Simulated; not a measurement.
**MnGa4: parallel and opposed starts**

A self-consistent run ends on one state, which hangs on the start. Several orders of MnGa4 are therefore started and their energies compared.

Main program and level: unnamed code; PBEsol; plane-wave spin-polarised DFT, collinear, default PAW files, self-consistent single point.

**Measured values to reproduce.**

“Antiferromagnetic ground state in the MnGa4 intermetallic compound” (2018, arxiv:1802.03256) reports for MnGa4, cubic PtHg4 type, by neutron powder diffraction (annealed stoichiometric polycrystalline sample, 1.5 K): moment (ordered moment per Mn) 0.8 ± 0.03 μB.

### 1. The structure

The structure is cubic, space group Im-3m (No. 229). The conventional cell has a = 5.544 Å, b = 5.544 Å, c = 5.544 Å, α = 90.00°, β = 90.00°, γ = 90.00°. Nearest to Mn lie 8 Ga at 2.40 Å. Nearest to Ga lie 2 Mn at 2.40 Å. Farther neighbours are not listed.

### 2. Start 1: ferro +

A self-consistent run from these starting moments shows which magnetic state they lead to.

All moments start parallel, the simplest order.

Contents of input.yaml:

```yaml
crystal:
  lattice:
    - [-2.77186439, 2.77186439, 2.77186439]
    - [2.77186439, -2.77186439, 2.77186439]
    - [2.77186439, 2.77186439, -2.77186439]
  atoms:
    - { symbol: Mn, position: [0.0, 0.0, 0.0], spin: 3.5 }
    - { symbol: Ga, position: [0.0, 0.0, 0.5] }
    - { symbol: Ga, position: [0.0, 0.5, 0.0] }
    - { symbol: Ga, position: [0.5, 0.0, 0.0] }
    - { symbol: Ga, position: [0.5, 0.5, 0.5] }
magnetization:
  spin_polarized: true
kpoints:
  mp_grid: { grid: [10, 10, 10] }
hamiltonian:
  xc: pbesol
scf:
  occupations: { method: fermi_dirac, width: 0.1 }
checkpoint:
  write: ground.run
  compress: false
  write_wavefunctions: false
  write_every: 100000
```

The run is started by

```
$ dft run input.yaml --threads 4 --pin off --max-ram 8192MiB --backend cpu --events-out ev --progress --plain --runs-dir out
```

Numbers of over 12 decimals in the logs are rounded to 6 here.

Output:

```text
Engine: dft, aarch64-unknown-linux-gnu
Pseudopotentials: kind: paw
Pseudopotential: Mn, paw, valence charge 15, recommended cutoff 420 eV (normal), Mn.paw
Pseudopotential: Ga, paw, valence charge 13, recommended cutoff 420 eV (normal), Ga.paw
Functional definition: PBEsol
  exchange = pbesol_x
  correlation = pbesol_c
Crystal: 5 atoms, lattice volume = 85.188 Å³
Basis set: ecut = 420 eV, 1601 PW (Γ)
Bands: 43, of which v1, the nominal top of the filled ones, is band 34 counted from 1 (33 counted from 0)
Symmetry: 48 space group operations
Space group: Im-3m (ITA 229), of the structure as read, at distance tolerance 4.4e-5 Å
Magnetic group: BNS 229.140 (UNI 1642), of the structure as read, at distance tolerance 4.4e-5 Å
k-points: 47 of 1000
Non-local potential: Mn, projectors of the file, l = 0: 3, l = 1: 2, l = 2: 3, l = 3: 1
Non-local potential: Ga, projectors of the file, l = 0: 2, l = 1: 2, l = 2: 3, l = 3: 1
PAW form: soft (Blöchl's): semilocal exchange-correlation on the pseudo side does not see the compensation charge
PAW frozen core: Mn, regenerated for the run's functional, and the local potential with it (the file was generated under x = pbe(κ = 0.804, μ = 0.219515), c = pbe(β = 0.066725))
PAW frozen core: Ga, regenerated for the run's functional, and the local potential with it (the file was generated under x = pbe(κ = 0.804, μ = 0.219515), c = pbe(β = 0.066725))
PAW one-centre angular grid: Mn, 590 points (default); XC on 64 Gauss nodes
PAW one-centre angular grid: Ga, 590 points (default); XC on 64 Gauss nodes
Initial density: superposition of atomic densities (chi_scale 0.1, normalization cell)
Starting moments: Σ|m| = 3.5 μB on 1 of 5 sites
Initial wavefunctions: pseudopotential atomic-orbital guess
Functional: x = pbesol(κ = 0.804, μ = 0.123457), c = pbesol(β = 0.046)
SCF iter   1: F=—  HF=-18843.271644 eV  |F-HF|=—  |Δ(HF+E_count)|=         —  Δρ=1.10e-1 (↑1.10e-1 ↓8.86e-2)  dr2=2.97e0  dr2_m=7.23e0  M=0.685 μB ∫|m|=1.091 μB  β_m=0.30  ethr=3.10e-3  ⟨swp⟩=6.4  Hψ=14063  notcnv=0  defer=8
Mixer restart at iter 1: flushing history
preconditioner: auto → Kerker (q_TF=auto, 2.621 Å⁻¹)  [metal: Δε(μ)=0.009 eV  Ē_g=14.706 eV  σ=0.100 eV  W_gap=0.02  n_scr=18 (ndim 8)  ℏωp=30.9 eV  f_vac=0.000  D(μ)=2.23/eV (n_scr^D=12)]
spin=Collinear: Kerker preconditioning applied to the charge; magnetization (m = ρ↑ − ρ↓) channel mixes plain (no charge-response kernel on spin).
SCF iter   2: F=—  HF=-18842.244780 eV  |F-HF|=—  |Δ(HF+E_count)|=    1.03e0  Δρ=7.36e-2 (↑6.16e-2 ↓7.36e-2)  dr2=2.89e0  dr2_m=3.31e0  M=0.728 μB ∫|m|=1.132 μB  β_m=0.60  ethr=3.10e-3  ⟨swp⟩=2.1  Hψ=5455  notcnv=0  defer=103
SCF iter   3: F=—  HF=-18843.121512 eV  |F-HF|=—  |Δ(HF+E_count)|=   8.77e-1  Δρ=3.57e-2 (↑3.57e-2 ↓1.76e-2)  dr2=8.77e-1  dr2_m=4.07e-1  M=0.560 μB ∫|m|=0.833 μB  β_m=0.61  ethr=3.10e-3  ⟨swp⟩=3.6  Hψ=8654  notcnv=0  defer=105
SCF iter   4: F=—  HF=-18842.537639 eV  |F-HF|=—  |Δ(HF+E_count)|=   5.84e-1  Δρ=6.75e-3 (↑5.16e-3 ↓6.75e-3)  dr2=3.34e-1  dr2_m=3.66e-3  M=0.520 μB ∫|m|=0.717 μB  β_m=0.69  ethr=1.31e-3  ⟨swp⟩=2.9  Hψ=9016  notcnv=0  defer=120
SCF iter   5: F=—  HF=-18842.413161 eV  |F-HF|=—  |Δ(HF+E_count)|=   1.24e-1  Δρ=9.47e-3 (↑8.69e-3 ↓9.47e-3)  dr2=2.69e-1  dr2_m=6.74e-4  M=0.442 μB ∫|m|=0.579 μB  β_m=0.65  ethr=4.99e-4  ⟨swp⟩=2.7  Hψ=5845  notcnv=0  defer=120
SCF iter   6: F=—  HF=-18842.507417 eV  |F-HF|=—  |Δ(HF+E_count)|=   9.43e-2  Δρ=8.53e-3 (↑8.53e-3 ↓7.98e-3)  dr2=2.41e-1  dr2_m=1.60e-4  M=0.449 μB ∫|m|=0.590 μB  β_m=0.82  ethr=4.01e-4  ⟨swp⟩=2.0  Hψ=5377  notcnv=0  defer=120
SCF iter   7: F=—  HF=-18842.549913 eV  |F-HF|=—  |Δ(HF+E_count)|=   4.25e-2  Δρ=7.00e-4 (↑7.00e-4 ↓6.94e-4)  dr2=1.19e-3  dr2_m=1.73e-4  M=0.493 μB ∫|m|=0.656 μB  β_m=0.83  ethr=3.60e-4  ⟨swp⟩=2.5  Hψ=5460  notcnv=0  defer=120
SCF iter   8: F=—  HF=-18842.549672 eV  |F-HF|=—  |Δ(HF+E_count)|=   2.40e-4  Δρ=2.77e-4 (↑2.77e-4 ↓2.17e-4)  dr2=2.71e-4  dr2_m=6.61e-6  M=0.491 μB ∫|m|=0.650 μB  β_m=0.92  ethr=1.78e-6  ⟨swp⟩=2.0  Hψ=7379  notcnv=0  defer=118
SCF iter   9: F=—  HF=-18842.549682 eV  |F-HF|=—  |Δ(HF+E_count)|=   9.25e-6  Δρ=1.98e-4 (↑1.98e-4 ↓1.59e-4)  dr2=1.32e-4  dr2_m=3.45e-7  M=0.492 μB ∫|m|=0.651 μB  β_m=0.96  ethr=4.04e-7  ⟨swp⟩=2.0  Hψ=6116  notcnv=0  defer=118
SCF iter  10: F=—  HF=-18842.549691 eV  |F-HF|=—  |Δ(HF+E_count)|=   9.22e-6  Δρ=9.63e-5 (↑9.63e-5 ↓6.74e-5)  dr2=2.82e-5  dr2_m=1.69e-7  M=0.491 μB ∫|m|=0.650 μB  β_m=0.98  ethr=1.97e-7  ⟨swp⟩=2.0  Hψ=4326  notcnv=0  defer=118
SCF iter  11: F=—  HF=-18842.549691 eV  |F-HF|=—  |Δ(HF+E_count)|=   3.97e-7  Δρ=2.18e-5 (↑2.18e-5 ↓8.66e-6)  dr2=8.02e-7  dr2_m=3.57e-8  M=0.491 μB ∫|m|=0.650 μB  β_m=0.93  ethr=4.21e-8  ⟨swp⟩=2.0  Hψ=4515  notcnv=0  defer=118
SCF iter  12: F=—  HF=-18842.549691 eV  |F-HF|=—  |Δ(HF+E_count)|=   6.84e-8  Δρ=3.99e-6 (↑2.02e-6 ↓3.99e-6)  dr2=3.22e-8  dr2_m=9.78e-10  M=0.491 μB ∫|m|=0.650 μB  β_m=0.91  ethr=1.20e-9  ⟨swp⟩=2.1  Hψ=6724  notcnv=0  defer=118
SCF iter  13: F=—  HF=-18842.549691 eV  |F-HF|=—  |Δ(HF+E_count)|=   1.02e-8  Δρ=5.96e-6 (↑5.96e-6 ↓4.92e-6)  dr2=1.22e-7  dr2_m=2.29e-10  M=0.491 μB ∫|m|=0.650 μB  β_m=0.92  ethr=4.80e-11  ⟨swp⟩=2.0  Hψ=7346  notcnv=0  defer=118
SCF iter  14: F=-18842.549691 eV  HF=-18842.549691 eV  |F-HF|=2.65e-8  |Δ(HF+E_count)|=   6.13e-9  Δρ=2.85e-6 (↑2.85e-6 ↓2.34e-6)  dr2=2.80e-8  dr2_m=5.40e-11  M=0.491 μB ∫|m|=0.650 μB  ethr=4.80e-11  ⟨swp⟩=1.0  Hψ=8471  notcnv=0
SCF 1 converged in 14 iterations: F = -18842.549691 eV  dr2 = 2.80e-8
  greatest PAW one-centre occupation: 1.000 electrons in one spin orbital (limit 2), on the Mn atom at site 0 (counted from 0), in its partial waves of l = 0
SCF converged after 14 iterations
Magnetization: 0.4912 μB (33.7456 up, 33.2544 down)
Absolute magnetization: 0.6456 μB (∫|ρ↑−ρ↓|, with the PAW one-centre terms)
Spin contamination: 0.0291 ħ² per cell (⟨S²⟩ above its minimum at these occupations)
Per-site moments (μB) at R_I (Å): [(0.516460, 0.990208), (-0.00809167, 0.990208), (-0.00809167, 0.990208), (-0.00809167, 0.990208), (-0.00809167, 0.990208)]
Free energy (F): -18842.549691 eV
Harris-Foulkes:  -18842.549691 eV  (|F-HF|=2.65e-8)
Internal energy: -18842.470501 eV  (E = F + TS)
E sigma→0 (E₀):  -18842.510096 eV
Entropy (-TS):   -0.079190 eV (-15.838 meV/atom)
Fermi energy:    11.072775 eV
--- Per-component energies (eV) ---
  E_band       = -378.827173
  E_kinetic    = 775.144510
  E_local      = -9718.303260  (includes V_loc(G=0)·N_el)
  E_nonlocal   = 1935.565785
  E_hartree    = 4468.677038
  E_xc         = -391.676810
  E_vxc        = -383.347675  (∫ρ·V_xc dr)
  E_paw        = -9057.717097  (= ΣΔE_a)
  E_vpaw       = -1925.230665  (= ΣTr[D̂ρ^β])
  E_aug_tail   = -0.000276  (compensation charges beyond the density's cutoff)
  E_ewald      = -6857.781953
  E_core_change = 3.621562  (= ΣΔE_core)
  E_smearing   = -0.079190  (= −TS)
  E_closure    = -0.000000  (closes the sum)
  Σ components = -18842.549691   (vs F -18842.549691, Δ=0.00e0)
```

Run time: 8.1 s. Hardware: 4 threads of Arm Neoverse V1, shared host; peak memory 0.59 GiB; 31 s of CPU time.

Site moment by atom:

```
atom  site moment (μB)
 Mn1             0.516
 Ga2            -0.008
 Ga3            -0.008
 Ga4            -0.008
 Ga5            -0.008
```

The run ends ferromagnetic, with moments up to 0.516 μB.

### 3. Order 2, typed as antiferro q=(1/2,1/2,1/2) +−

Wavevectors q are in fractions of the reciprocal vectors of the first cell as typed.

Now an order with opposed moments, at the same cutoff and smearing.

This order needs a doubled cell of 10 atoms.

input.yaml, the sections that differ from step 2:

```yaml
crystal:
  lattice:
    - [-5.54372878, 5.54372878, 5.54372878]
    - [0.0, 0.0, 5.54372878]
    - [0.0, 5.54372878, 0.0]
  atoms:
    - { symbol: Mn, position: [0.0, 0.0, 0.0], spin: 3.5 }
    - { symbol: Mn, position: [0.5, 0.0, 0.0], spin: -3.5 }
    - { symbol: Ga, position: [0.75, 0.0, 0.5] }
    - { symbol: Ga, position: [0.25, 0.0, 0.5] }
    - { symbol: Ga, position: [0.75, 0.5, 0.0] }
    - { symbol: Ga, position: [0.25, 0.5, 0.0] }
    - { symbol: Ga, position: [0.25, 0.0, 0.0] }
    - { symbol: Ga, position: [0.75, 0.0, 0.0] }
    - { symbol: Ga, position: [0.75, 0.5, 0.5] }
    - { symbol: Ga, position: [0.25, 0.5, 0.5] }
kpoints:
  mp_grid: { grid: [5, 10, 10] }
# magnetization, hamiltonian, scf, checkpoint: as in step 2
```

Output:

```text
[...]
Crystal: 10 atoms, lattice volume = 170.375 Å³
Basis set: ecut = 420 eV, 3287 PW (Γ)
Bands: 85, of which v1, the nominal top of the filled ones, is band 67 counted from 1 (66 counted from 0)
[... 1 set-up line as in the run before ...]
[...]
k-points: 28 of 500
[...]
Starting moments: Σ|m| = 7 μB on 2 of 10 sites
Starting magnetic order: antiferromagnet; a translation exchanges its spin sublattices: spin-degenerate at every k-point
[...]
SCF iter   1: F=—  HF=-37685.946348 eV  |F-HF|=—  |Δ(HF+E_count)|=         —  Δρ=8.18e-2 (↑8.18e-2 ↓8.18e-2)  dr2=5.70e0  dr2_m=9.42e0  M=0.000 μB ∫|m|=3.274 μB  β_m=0.30  ethr=3.10e-3  ⟨swp⟩=5.7  Hψ=8029  notcnv=0  defer=36
[...]
SCF iter  14: F=-37685.150048 eV  HF=-37685.150049 eV  |F-HF|=6.98e-8  |Δ(HF+E_count)|=   1.19e-9  Δρ=2.90e-6 (↑2.90e-6 ↓2.90e-6)  dr2=7.54e-8  dr2_m=7.99e-12  M=0.000 μB ∫|m|=2.559 μB  ethr=2.28e-11  ⟨swp⟩=1.7  Hψ=6688  notcnv=0
SCF 1 converged in 14 iterations: F = -37685.150048 eV  dr2 = 7.54e-8
[...]
SCF converged after 14 iterations
Magnetization: 0.0000 μB (67.0000 up, 67.0000 down)
Absolute magnetization: 2.5729 μB (∫|ρ↑−ρ↓|, with the PAW one-centre terms)
[...]
Per-site moments (μB) at R_I (Å): [(1.006377, 0.990208), (-1.006377, 0.990208), (2.0814437167537812e-17, 0.990208), (-1.9138647923144014e-17, 0.990208), (3.445374972105176e-17, 0.990208), (-3.2777960476658106e-17, 0.990208), (-3.873477819772224e-17, 0.990208), (1.873611917536557e-16, 0.990208), (3.6683654662494114e-17, 0.990208), (-3.8359443906887933e-17, 0.990208)]
Free energy (F): -37685.150048 eV
[...]
Internal energy: -37685.030879 eV  (E = F + TS)
E sigma→0 (E₀):  -37685.090464 eV
Entropy (-TS):   -0.119169 eV (-11.917 meV/atom)
Fermi energy:    11.063363 eV
[...]
```

Run time: 16 s. Hardware: 4 threads; peak memory 1 GiB; 61 s of CPU time.

Site moment by atom:

```
atom  site moment (μB)
 Mn1              1.01
 Mn2             -1.01
 Ga3              0.00
 Ga4              0.00
 Ga5              0.00
 Ga6              0.00
 Ga7              0.00
 Ga8              0.00
 Ga9              0.00
Ga10              0.00
```

The run ends antiferromagnetic, with moments up to 1.01 μB, 5.07 meV an atom below the first run in free energy.

### 4. Start 3: antiferro q=(0,0,1/2) +−

This order needs a doubled cell of 10 atoms.

This run holds the same structure in another cell (a 9.602 → 4.801 Å, b 5.544 → 4.801 Å, c 5.544 → 9.602 Å, α 90.0 → 109.5°, β 54.7 → 109.5°, γ 54.7 → 109.5°).

input.yaml, the sections that differ from step 3:

```yaml
crystal:
  lattice:
    - [-2.77186439, 2.77186439, 2.77186439]
    - [2.77186439, -2.77186439, 2.77186439]
    - [5.54372878, 5.54372878, -5.54372878]
  atoms:
    - { symbol: Mn, position: [0.0, 0.0, 0.0], spin: 3.5 }
    - { symbol: Mn, position: [0.0, 0.0, 0.5], spin: -3.5 }
    - { symbol: Ga, position: [0.0, 0.0, 0.25] }
    - { symbol: Ga, position: [0.0, 0.0, 0.75] }
    - { symbol: Ga, position: [0.0, 0.5, 0.0] }
    - { symbol: Ga, position: [0.0, 0.5, 0.5] }
    - { symbol: Ga, position: [0.5, 0.0, 0.0] }
    - { symbol: Ga, position: [0.5, 0.0, 0.5] }
    - { symbol: Ga, position: [0.5, 0.5, 0.25] }
    - { symbol: Ga, position: [0.5, 0.5, 0.75] }
kpoints:
  mp_grid: { grid: [10, 10, 5] }
# magnetization, hamiltonian, scf, checkpoint: as in step 3
```

Output:

```text
[... 7 set-up lines as in the run before ...]
Crystal: 10 atoms, lattice volume = 170.375 Å³
Basis set: ecut = 420 eV, 3275 PW (Γ)
Bands: 85, of which v1, the nominal top of the filled ones, is band 67 counted from 1 (66 counted from 0)
Symmetry: 8 space group operations
[...]
Starting moments: Σ|m| = 7 μB on 2 of 10 sites; this step starts from the density that it was given
[...]
the translation (0, 0, 0.5) carries every atom to within crystal.symmetry.tolerance of an atom of its element with the starting moment reversed, but both spin channels are solved: the run starts from a saved state that isn't shown to keep it, or this solve from the single point that its walk made first
[...]
spin=Collinear: Kerker preconditioning applied to the charge; magnetization (m = ρ↑ − ρ↓) channel mixes plain (no charge-response kernel on spin).
[...]
```

The job ended after 6.5 min (4 threads; peak memory 6.4 GiB).

The run was cut off at its time limit.

### 5. Energies of the orders

Lowest of the starts tried; no proof of the ground state. Ranking, by row:

```
                 typed order        final state  order kept  energy over the lowest (meV an atom)  energy (meV a magnetic atom)  largest moment (μB)  net moment (μB a cell)  atoms
antiferro q=(1/2,1/2,1/2) +-  antiferromagnetic         yes                                     0                             0                1.006                       0     10
                     ferro +      ferromagnetic         yes                                 5.067                         25.33                0.516                   0.491      5
```

### 6. Summary of results

```json
{"lowest state found": "antiferromagnetic (typed antiferro q=(1/2,1/2,1/2) +−)", "largest site moment in that state": "1.01 μB", "net moment a cell in that state": "0 μB", "next state": "ferromagnetic, 25.3 meV a magnetic atom higher"}
```

In words: Of the runs that finished, the antiferromagnetic state from the start «antiferro q=(1/2,1/2,1/2) +−» lies lowest, with moments up to 1.01 μB, 25 meV a magnetic atom below the next, a ferromagnetic state. Not in the ranking, since the run did not finish: «antiferro q=(0,0,1/2) +−». These are free energies at a smearing of 0.1 eV; extrapolated to zero width the step to the next state is 35.1 meV a magnetic atom.

To bear in mind: Only free energies at a smearing of 0.1 eV are compared; with states at the Fermi level the differences shift at zero width. Only 2 distinct collinear end states were compared; further patterns, canted and longer-period orders are not in the ranking. Computed site moments are spin alone, inside a sphere; measured ones hold the orbital part as well. The cell is a computed entry of a database, at its computed volume; whether it is the phase that this substance takes at low temperature was not checked, so the results belong to this structure alone.

Computed beside measured:

```
        quantity  measured          PBEsol
moment (Mn) (μB)       0.8  1.01 (+25.8 %)
```

Measured values from arxiv:1802.03256 (2018).

Verdict: The moment is off by +25.8 %. No cell relaxation is part of this session.

[Logs and program files are shortened in this print: banners, set-up blocks, solver, clock and traceback lines can be left out without a mark of their own.]

[Logs are printed without paths, hosts, clocks, repeated set-up lines and the standing remarks that a program may print on its own settings, such as how far it seeks lower states.]

[Hosts, paths, dates, database ids (printed as entryN), source tags and the programs' standing remarks are cut or masked in the printed files.]

[Where a cell is said to come from a database of computed structures, the database is the Materials Project.]
